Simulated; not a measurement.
# Where Ga_Mg puts its levels in the gap of Sr2MgMoO6 (I4/m)

Wanted: the transition levels of a substitutional impurity in Sr2MgMoO6 (I4/m), from a cell of 40 host atoms with 1 Mg taken out and 1 Ga put in.

Calculated with an electronic-structure code; place-levels on LDA runs: charge-transition levels and formation energies with image-charge correction and potential alignment at the atomic sites; PAW set soft_1.

Most raw output is cut from this account.

## Step 1: Starting point

The cell holds 40 atoms: 8 Sr, 3 Mg, 1 Ga, 4 Mo and 24 O. Its edges and angles: a = 7.732 Å, b = 7.732 Å, c = 7.870 Å, α = 90.0°, β = 90.0°, γ = 90.0°. It derives from Sr2MgMoO6 (space group I4/m). Nearest the centre at fractional (0.500, 0.500, 0.500): Ga12 at 0.00 Å, O34 at 2.02 Å, O39 at 2.02 Å, O29 at 2.02 Å, O28 at 2.02 Å, O24 at 2.03 Å, O20 at 2.03 Å, Sr1 at 3.37 Å.

Screening for the image-charge correction: ε∞ = (4.87, 4.87, 4.93), ε0 = (22.91, 22.91, 19.23), computed on the host (DFPT, PBEsol, on the LDA cell), and a cell off the functional's own equilibrium shifts the ionic part.

The cell's shortest repeat is 7.7 Å.

## Step 2: Charge states

A transition level is the Fermi level at which two charge states cost the same, so each charge needs its own total energy, at its own relaxed structure.

Each atom starts 0.05 Å or so off its site in a random direction: a symmetric start keeps its symmetry, and would miss off-centre moves and Jahn–Teller distortions. Forces are taken at the zone centre alone. The cell holds 1 electron fewer than the neutral one, with a uniform background that keeps it neutral on the whole.

The sampling was tested on the host first: at the k-points planned (1x1x1 Gamma-centred) its energy lies 0.034 eV an atom from the dense-mesh value, so the final energies take a denser sampling.

One state's input; the others differ in charge, spin, start and seed, and in occupations where the table says so.

The input, qp1.relax/input.yaml:

```yaml
crystal:
  lattice:
    - [5.46765979, 5.46765979, 0.0]
    - [-5.46765979, 5.46765979, 0.0]
    - [0.0, 0.0, 7.87005117]
  atoms:
    - { symbol: Sr, position: [0.25, 0.25, 0.25] }
    - { symbol: Sr, position: [0.25, 0.75, 0.75] }
    - { symbol: Sr, position: [0.75, 0.25, 0.75] }
    - { symbol: Sr, position: [0.75, 0.75, 0.25] }
    - { symbol: Sr, position: [0.25, 0.25, 0.75] }
    - { symbol: Sr, position: [0.25, 0.75, 0.25] }
    - { symbol: Sr, position: [0.75, 0.25, 0.25] }
    - { symbol: Sr, position: [0.75, 0.75, 0.75] }
    - { symbol: Mg, position: [0.0, 0.0, 0.5] }
    - { symbol: Mg, position: [0.0, 0.5, 0.0] }
    - { symbol: Mg, position: [0.5, 0.0, 0.0] }
    - { symbol: Ga, position: [0.5, 0.5, 0.5] }
    - { symbol: Mo, position: [0.0, 0.0, 0.0] }
    - { symbol: Mo, position: [0.0, 0.5, 0.5] }
    - { symbol: Mo, position: [0.5, 0.0, 0.5] }
    - { symbol: Mo, position: [0.5, 0.5, 0.0] }
    - { symbol: O, position: [0.0, 0.0, 0.75788614] }
    - { symbol: O, position: [0.0, 0.5, 0.25788614] }
    - { symbol: O, position: [0.5, 0.0, 0.25788614] }
    - { symbol: O, position: [0.5, 0.5, 0.75788614] }
    - { symbol: O, position: [0.0, 0.0, 0.24211386] }
    - { symbol: O, position: [0.0, 0.5, 0.74211386] }
    - { symbol: O, position: [0.5, 0.0, 0.74211386] }
    - { symbol: O, position: [0.5, 0.5, 0.24211386] }
    - { symbol: O, position: [0.25818293, 0.04199484, 0.5] }
    - { symbol: O, position: [0.25818293, 0.54199484, 0.0] }
    - { symbol: O, position: [0.75818293, 0.04199484, 0.0] }
    - { symbol: O, position: [0.75818293, 0.54199484, 0.5] }
    - { symbol: O, position: [0.24181707, 0.45800516, 0.5] }
    - { symbol: O, position: [0.24181707, 0.95800516, 0.0] }
    - { symbol: O, position: [0.74181707, 0.45800516, 0.0] }
    - { symbol: O, position: [0.74181707, 0.95800516, 0.5] }
    - { symbol: O, position: [0.45800516, 0.25818293, 0.0] }
    - { symbol: O, position: [0.45800516, 0.75818293, 0.5] }
    - { symbol: O, position: [0.95800516, 0.25818293, 0.5] }
    - { symbol: O, position: [0.95800516, 0.75818293, 0.0] }
    - { symbol: O, position: [0.04199484, 0.24181707, 0.0] }
    - { symbol: O, position: [0.04199484, 0.74181707, 0.5] }
    - { symbol: O, position: [0.54199484, 0.24181707, 0.5] }
    - { symbol: O, position: [0.54199484, 0.74181707, 0.0] }
  host:
    repeats: [1, 1, 1]
    atoms:
      - { symbol: Sr, position: [0.25, 0.25, 0.25] }
      - { symbol: Sr, position: [0.25, 0.75, 0.75] }
      # ... 38 more atoms of the perfect host
total_charge: 1
basis:
  ecutwfc: 420
  xc_grid: 2
hamiltonian:
  xc: lda
  pseudopotentials: { kind: paw, paw: { folder: soft_1 }, xc_functional: pbe }
kpoints:
  mp_grid: { grid: [1, 1, 1] }
scf:
  occupations: { method: fixed }
  max_iter: 80
output:
  forces: true
  charged_corrections:
    epsilon: [4.87, 4.87, 4.93]
    static_epsilon: [22.91, 22.91, 19.23]
    defect_position: [0.5, 0.5, 0.5]
relax:
  f_tol: 0.03
  max_steps: 80
  random_displacement: { amplitude: 0.05, seed: 2985 }
checkpoint:
  write: "../qp1.relax.run"
  compress: false
  write_wavefunctions: true
  write_every: 100000
```

On the command line:

```console
$ dft run input.yaml --threads 4 --pin off --max-ram 15073MiB --backend cpu --events-out ev --progress --plain --runs-dir out
```

Defect states can disperse in a cell of this size, so the energy is taken again at a 2×2×2 shifted mesh, on the relaxed structure.

The run of this state that the levels use, under LDA:

The input, qp1.point/input.yaml:

```yaml
crystal:
  checkpoint: "../qp1.relax.run"
  host: checkpoint
total_charge: 1
basis:
  ecutwfc: 420
  xc_grid: 2
hamiltonian:
  xc: lda
  pseudopotentials: { kind: paw, paw: { folder: soft_1 }, xc_functional: pbe }
kpoints:
  mp_grid: { grid: [2, 2, 2], shift: [0.5, 0.5, 0.5] }
scf:
  occupations: { method: fermi_dirac, width: 0.01 }
  max_iter: 80
output:
  forces: true
  eigenvalues: true
  charged_corrections:
    epsilon: [4.87, 4.87, 4.93]
    static_epsilon: [22.91, 22.91, 19.23]
    defect_position: [0.5, 0.5, 0.5]
  eigenstates: { localisation: true }
  populations: true
  band_densities: [{ bands: [v1, v1] }, { bands: [c1, c1] }]
  write_density: true
  write_potential: true
  volumetric_format: npy
checkpoint:
  write: "../qp1.point.run"
  compress: false
  write_wavefunctions: false
  write_every: 100000
```

Relaxations under LDA at the zone centre alone; times on 4 threads of Arm Neoverse V2, shared host:

| charge | moment (μB) | occupations | outcome | steps | largest displacement against the far atoms (Å) | time |
| --- | --- | --- | --- | --- | --- | --- |
| 0 | 1 | fixed | not converged | - | - | 22 s |
| 0 | 1 | fermi-dirac | converged | 5 | 0.06 | 35 s |
| +1 | 0 | fixed | converged | 5 | 0.05 | 11 s |

Single points under LDA at a 2×2×2 shifted mesh; times on 4 threads of Arm Neoverse V2, shared host:

| charge | moment (μB) | occupations | outcome | time |
| --- | --- | --- | --- | --- |
| 0 | 1 | fermi-dirac | converged | 1.9 min |
| +1 | 0 | fermi-dirac | converged | 29 s |

Distances (Å) from Ga12 to the nearest atoms after relaxation with LDA:

| charge | moment (μB) | 1. | 2. | 3. | 4. | 5. | 6. |
| --- | --- | --- | --- | --- | --- | --- | --- |
| 0 | 1 | O 1.97 | O 1.97 | O 1.97 | O 1.97 | O 1.97 | O 1.97 |
| +1 | 0 | O 1.97 | O 1.97 | O 1.97 | O 1.97 | O 1.98 | O 1.98 |

## Step 3: Placing the levels, LDA, a 2×2×2 shifted mesh

A charged cell interacts with its images and the background, and its potential has another zero than the host's. place-levels removes the first by a point-charge model, screened by the static dielectric constant since the ions have relaxed around the charge, and the second by comparing potentials at atoms far from the defect.

The host is a run of the defect-free crystal in the same cutoffs, grids and k-points, so that basis and sampling errors cancel in part in the differences. Its band edges come from a run of the primitive cell that searches the zone for them. Chemical potentials are energies per atom of Mg (hcp) and Ga (alpha-Ga (Cmce)), run with the same functional and cutoff.

The input, levels.point.yaml:

```yaml
host:
  run: host.point.run
  levels_from: { run: edges.point.run }
states: [q0_M1.point.run, qp1.point.run]
geometry_from:
  q0_M1.point.run: q0_M1.relax_smeared.run
  qp1.point.run: qp1.relax.run
  host.point.run: host.relax.run
chemical_potentials:
  Mg:
    energy: -1901.60655
    dataset: "<sha256 of the dataset>"
  Ga:
    energy: -3706.984157
    dataset: <sha256 of the dataset>
epsilon: [4.87, 4.87, 4.93]
static_epsilon: [22.91, 22.91, 19.23]
vertical:
  - { from: qp1.point.run, to: qp1.point_neutral.run }
```

On the command line:

```console
$ dft place-levels levels.point.yaml -- --threads 4 --pin off --max-ram 15073MiB
```

The job ended after 0.18 s (4 threads of Arm Neoverse V2, shared host).

Under LDA the gap is 2.37 eV, (+1/0) 2.37 (with band filling) eV.

Levels between the charges placed, in eV above the valence top:

|  | gap (eV) | (+1/0) |
| --- | --- | --- |
| LDA | 2.37 | 2.37 |

Corrections by state:

| charge | moment (μB) | image terms and alignment (eV) | band filling (eV) | ε used | over the lowest of its charge, as the program ranks them, band filling apart (eV) |
| --- | --- | --- | --- | --- | --- |
| +1 | 0.0 | 0.177 | - | principal values (19.23, 22.91, 22.91) | 0.000 |
| 0 | 1.0 | 0.000 | -0.164 | - | 0.000 |

The charged structures listed were also run neutral, and place-levels reads from each pair, by the potential or the spins, how wide the charge is by which they differ; that can be the carrier of either run.

| charge | rms radius (Å) | spread where it is widest against the cell (Å) | wide from (Å) | reading |
| --- | --- | --- | --- | --- |
| +1 | 4.0 | 2.64 | 1.36 | wide |

The neutral runs of these pairs need not share the spin of the lowest neutral state, and very wide values only mean spread over the cell.

From the program's caveats on the states, each cut to its opening words:

- charge +1: it parts from the run at its places by a charge that spreads by about 2.6 Å along one vector (1.4 Å or more is wide), by its potential at epsilon [4.87, 4.87, [...]
- charge +1: its alignment with the host at atomic sites is doubtful: the mean over the far sites moves by -0.0978 eV from their farther parts to their nearer, more than [...]
- charge +1: its sublattices stand up to 0.0323 Å off the host's, which by the two runs' forces adds about -0.05 eV to its energy against the host's, and moves the band [...]
- charge 0 (1 μB): a band-filling correction moves a carrier to the host's band edge, which changes its energy by -0.164 eV
- charge 0 (1 μB): its sublattices stand up to 0.0264 Å off the host's, which by the two runs' forces adds about -0.04 eV to its energy against the host's, and moves the band [...]
- charge 0 (1 μB): it set out from the moments of a save, which an earlier run chose

Chemical potentials of the elements' reference phases, run alike. Formation energies (elemental references), with the Fermi level at the valence top and at the conduction bottom (gap 2.37 eV):

| charge | at valence top (eV) | at conduction bottom (eV) | correction included (eV) |
| --- | --- | --- | --- |
| +1 | 0.09 | 2.45 | 0.18 |
| 0 | 2.45 | 2.45 | -0.16 |

```csv
Fermi level (eV),lowest formation energy (eV)
0.00,0.09
0.21,0.30
0.43,0.52
0.64,0.73
0.86,0.95
1.07,1.16
1.29,1.38
1.51,1.59
1.72,1.81
1.94,2.02
2.15,2.24
2.37,2.45
```

## Step 4: place-levels, LDA, cutoff 200

The input, qp1.s0/input.yaml:

```yaml
crystal:
  checkpoint: "../qp1.relax.run"
  host: checkpoint
total_charge: 1
basis:
  ecutwfc: 200
  xc_grid: 2
hamiltonian:
  xc: lda
  pseudopotentials: { kind: paw, paw: { folder: soft_1 }, xc_functional: pbe }
kpoints:
  mp_grid: { grid: [2, 2, 2], shift: [0.5, 0.5, 0.5] }
scf:
  occupations: { method: fermi_dirac, width: 0.01 }
  max_iter: 80
output:
  forces: true
  eigenvalues: true
  charged_corrections:
    epsilon: [4.87, 4.87, 4.93]
    static_epsilon: [22.91, 22.91, 19.23]
    defect_position: [0.5, 0.5, 0.5]
checkpoint:
  write: "../qp1.s0.run"
  compress: false
  write_wavefunctions: false
  write_every: 100000
```

Elapsed: 9.6 s, on 4 threads; peak memory 0.89 GiB; 37 s of CPU time.

The input, levels.s0.yaml:

```yaml
host:
  run: host.s0.run
  levels_from: { run: edges.s0.run }
states: [q0_M1.s0.run, qp1.s0.run]
geometry_from:
  q0_M1.s0.run: q0_M1.relax_smeared.run
  qp1.s0.run: qp1.relax.run
  host.s0.run: host.relax.run
```

On the command line:

```console
$ dft place-levels levels.s0.yaml -- --threads 4 --pin off --max-ram 15073MiB
```

The job ended after 0.14 s (4 threads).

Under LDA the gap is 2.09 eV, (+1/0) 1.98 eV; the stage before (LDA) gave a gap of 2.37 eV and levels within 0.38 eV of these.

## Step 5: Placing the levels, LDA, cutoff 380

qp1.s1/input.yaml, as its differences from qp1.s0/input.yaml of step 4:

```diff
@@ -5,3 +5,3 @@
 basis:
-  ecutwfc: 200
+  ecutwfc: 380
   xc_grid: 2
@@ -23,3 +23,3 @@
 checkpoint:
-  write: "../qp1.s0.run"
+  write: "../qp1.s1.run"
   compress: false
```

Elapsed: 22 s, on 4 threads; peak memory 1.7 GiB.

The input, levels.s1.yaml:

```yaml
host:
  run: host.s1.run
  levels_from: { run: edges.s1.run }
states: [q0_M1.s1.run, qp1.s1.run]
geometry_from:
  q0_M1.s1.run: q0_M1.relax_smeared.run
  qp1.s1.run: qp1.relax.run
  host.s1.run: host.relax.run
```

On the command line:

```console
$ dft place-levels levels.s1.yaml -- --threads 4 --pin off --max-ram 15073MiB
```

Run time: 0.13 s. Hardware: 4 threads.

Under LDA the gap is 2.37 eV, (+1/0) 2.37 (with band filling) eV; the stage before (LDA) gave a gap of 2.09 eV and levels within 0.38 eV of these.

## Step 6: place-levels, LDA, cutoff 460

qp1.s2/input.yaml, as its differences from qp1.s1/input.yaml of step 5:

```diff
@@ -5,3 +5,3 @@
 basis:
-  ecutwfc: 380
+  ecutwfc: 460
   xc_grid: 2
@@ -23,3 +23,3 @@
 checkpoint:
-  write: "../qp1.s1.run"
+  write: "../qp1.s2.run"
   compress: false
```

The job ended after 29 s (4 threads; peak memory 2.1 GiB; 1.9 min of CPU time).

The input, levels.s2.yaml:

```yaml
host:
  run: host.s2.run
  levels_from: { run: edges.s2.run }
states: [q0_M1.s2.run, qp1.s2.run]
geometry_from:
  q0_M1.s2.run: q0_M1.relax_smeared.run
  qp1.s2.run: qp1.relax.run
  host.s2.run: host.relax.run
```

On the command line:

```console
$ dft place-levels levels.s2.yaml -- --threads 4 --pin off --max-ram 15073MiB
```

Elapsed: 0.13 s, on 4 threads.

Under LDA the gap is 2.37 eV, (+1/0) 2.37 (with band filling) eV; the stage before (LDA) gave a gap of 2.37 eV and levels within 0.00 eV of these.

## Step 7: Levels against the band edges, LDA, cutoff 520

qp1.s3/input.yaml, as its differences from qp1.s2/input.yaml of step 6:

```diff
@@ -5,3 +5,3 @@
 basis:
-  ecutwfc: 460
+  ecutwfc: 520
   xc_grid: 2
@@ -23,3 +23,3 @@
 checkpoint:
-  write: "../qp1.s2.run"
+  write: "../qp1.s3.run"
   compress: false
```

The job ended after 34 s (4 threads; peak memory 2.4 GiB; 2.2 min of CPU time).

The input, levels.s3.yaml:

```yaml
host:
  run: host.s3.run
  levels_from: { run: edges.s3.run }
states: [q0_M1.s3.run, qp1.s3.run]
geometry_from:
  q0_M1.s3.run: q0_M1.relax_smeared.run
  qp1.s3.run: qp1.relax.run
  host.s3.run: host.relax.run
```

On the command line:

```console
$ dft place-levels levels.s3.yaml -- --threads 4 --pin off --max-ram 15073MiB
```

It took 0.13 s on 4 threads.

Under LDA the gap is 2.37 eV, (+1/0) 2.37 (with band filling) eV; the stage before (LDA) gave a gap of 2.37 eV and levels within 0.00 eV of these.

## Step 8: Placing the levels, LDA, cutoff 700

qp1.s4/input.yaml, as its differences from qp1.s3/input.yaml of step 7:

```diff
@@ -5,3 +5,3 @@
 basis:
-  ecutwfc: 520
+  ecutwfc: 700
   xc_grid: 2
@@ -23,3 +23,3 @@
 checkpoint:
-  write: "../qp1.s3.run"
+  write: "../qp1.s4.run"
   compress: false
```

Run time: 55 s. Hardware: 4 threads; peak memory 3.5 GiB.

The input, levels.s4.yaml:

```yaml
host:
  run: host.s4.run
  levels_from: { run: edges.s4.run }
states: [q0_M1.s4.run, qp1.s4.run]
geometry_from:
  q0_M1.s4.run: q0_M1.relax_smeared.run
  qp1.s4.run: qp1.relax.run
  host.s4.run: host.relax.run
```

On the command line:

```console
$ dft place-levels levels.s4.yaml -- --threads 4 --pin off --max-ram 15073MiB
```

Elapsed: 0.15 s, on 4 threads.

Under LDA the gap is 2.37 eV, (+1/0) 2.37 (with band filling) eV; the stage before (LDA) gave a gap of 2.37 eV and levels within 0.00 eV of these.

## Step 9: Placing the levels, LDA, cutoff 800

qp1.s5/input.yaml, as its differences from qp1.s4/input.yaml of step 8:

```diff
@@ -5,3 +5,3 @@
 basis:
-  ecutwfc: 700
+  ecutwfc: 800
   xc_grid: 2
@@ -23,3 +23,3 @@
 checkpoint:
-  write: "../qp1.s4.run"
+  write: "../qp1.s5.run"
   compress: false
```

Wall time 65 s (4 threads); peak memory 4.1 GiB; 4.2 min of CPU time.

The input, levels.s5.yaml:

```yaml
host:
  run: host.s5.run
  levels_from: { run: edges.s5.run }
states: [q0_M1.s5.run, qp1.s5.run]
geometry_from:
  q0_M1.s5.run: q0_M1.relax_smeared.run
  qp1.s5.run: qp1.relax.run
  host.s5.run: host.relax.run
```

On the command line:

```console
$ dft place-levels levels.s5.yaml -- --threads 4 --pin off --max-ram 15073MiB
```

Elapsed: 0.13 s, on 4 threads.

Under LDA the gap is 2.37 eV, (+1/0) 2.37 (with band filling) eV; the stage before (LDA) gave a gap of 2.37 eV and levels within 0.00 eV of these.

## Step 10: Side by side

Levels between neighbouring charges, in eV above each run's own valence top:

|  | gap (eV) | (+1/0) | CPU time a state at this stage (restarts are quicker than cold starts) |
| --- | --- | --- | --- |
| LDA, 2×2×2 shifted mesh | 2.37 | 2.37 | 4.5 min |
| cutoff 200 eV | 2.09 | 1.98 | 93 s |
| cutoff 380 eV | 2.37 | 2.37 | 3.5 min |
| cutoff 460 eV | 2.37 | 2.37 | 4.7 min |
| cutoff 520 eV | 2.37 | 2.37 | 5.2 min |
| cutoff 700 eV | 2.37 | 2.37 | 8.8 min |
| cutoff 800 eV | 2.37 | 2.37 | 9.9 min |

Cost of the single points in the series (mean over the states), on Arm Neoverse V2, shared host:

| setting | threads | wall time | peak memory (GiB) | SCF cycles | plane waves |
| --- | --- | --- | --- | --- | --- |
| cutoff 200 eV | 4 | 24 s | 1.0 | 16 | 2995 |
| cutoff 380 eV | 4 | 54 s | 1.9 | 16 | 7937 |
| cutoff 460 eV | 4 | 75 s | 2.4 | 17 | 10571 |
| cutoff 520 eV | 4 | 80 s | 2.8 | 16 | 12693 |
| cutoff 700 eV | 4 | 2.3 min | 4.1 | 16 | 19805 |
| cutoff 800 eV | 4 | 2.5 min | 4.8 | 16 | 24177 |

## Step 11: What came out

| Item | Value |
| --- | --- |
| gap of the host | 2.37 eV (LDA) |
| level (plus 1/0) | 2.37 eV above the valence top, at the conduction bottom (2.53 eV above the valence top without the band-filling term) |
| lowest of the charges placed, just above the valence top (0.02 eV) | +1 |
| lowest of the charges placed, just below the conduction bottom (0.02 eV) | +1 |
| lowest formation energy at mid-gap of the charges run, elemental references | 1.27 eV |

**Reading.** Of the charges placed (0 and +1), +1 is the lowest from 0.02 eV above the valence top to 0.02 eV below the conduction bottom, a gap of 2.37 eV. Charges above +1 and below 0 were not placed, so these runs say nothing of levels that involve them. States placed: +1 at 0 μB; 0 at 1 μB. Other spin states or structures, where not listed, weren't placed. The program finds carriers beyond a band edge of the host and adds a band-filling term at charge 0 (-0.16 eV); steps to such a charge show no bound level, and a defect level inside a band would be read the same way. Against the last setting (cutoff 800 eV) the levels differ by up to 0.38 eV at cutoff 200 eV, 0.00 eV at cutoff 380 eV, 0.00 eV at cutoff 460 eV, 0.00 eV at cutoff 520 eV, 0.00 eV at cutoff 700 eV; coarse members of the series are not the defect's levels. Ga is taken at its element; compounds, which aren't counted here, bound the chemical potentials and would shift these formation energies. The program doubts the alignment of potentials for at least one state, a sign that the cell is small. Keep in mind: the images are only 7.7 Å apart; LDA makes the gap too small and tends to spread out bound carriers; where a gas molecule sets a chemical potential or the host's formation energy, its binding is uncorrected; force components of up to 0.25 eV/Å remain in a run at the final settings.

[Logs are printed without paths, hosts, clocks, repeated set-up lines and the standing remarks that a program may print on its own settings, such as how far it seeks lower states.]

[Hosts, paths, dates, database ids (printed as entryN), source tags and the programs' standing remarks are cut or masked in the printed files.]

[Where a table of states has a column of steps, it counts the stored structures, which are thinned; the runs took as many ionic steps or more.]

[A defect's name tells the site on which it was built; relaxed atoms can leave that site.]

[For some hosts the program warned that the k-mesh of the response run may be too coarse for force constants and the static dielectric constant; such warnings are not shown here.]
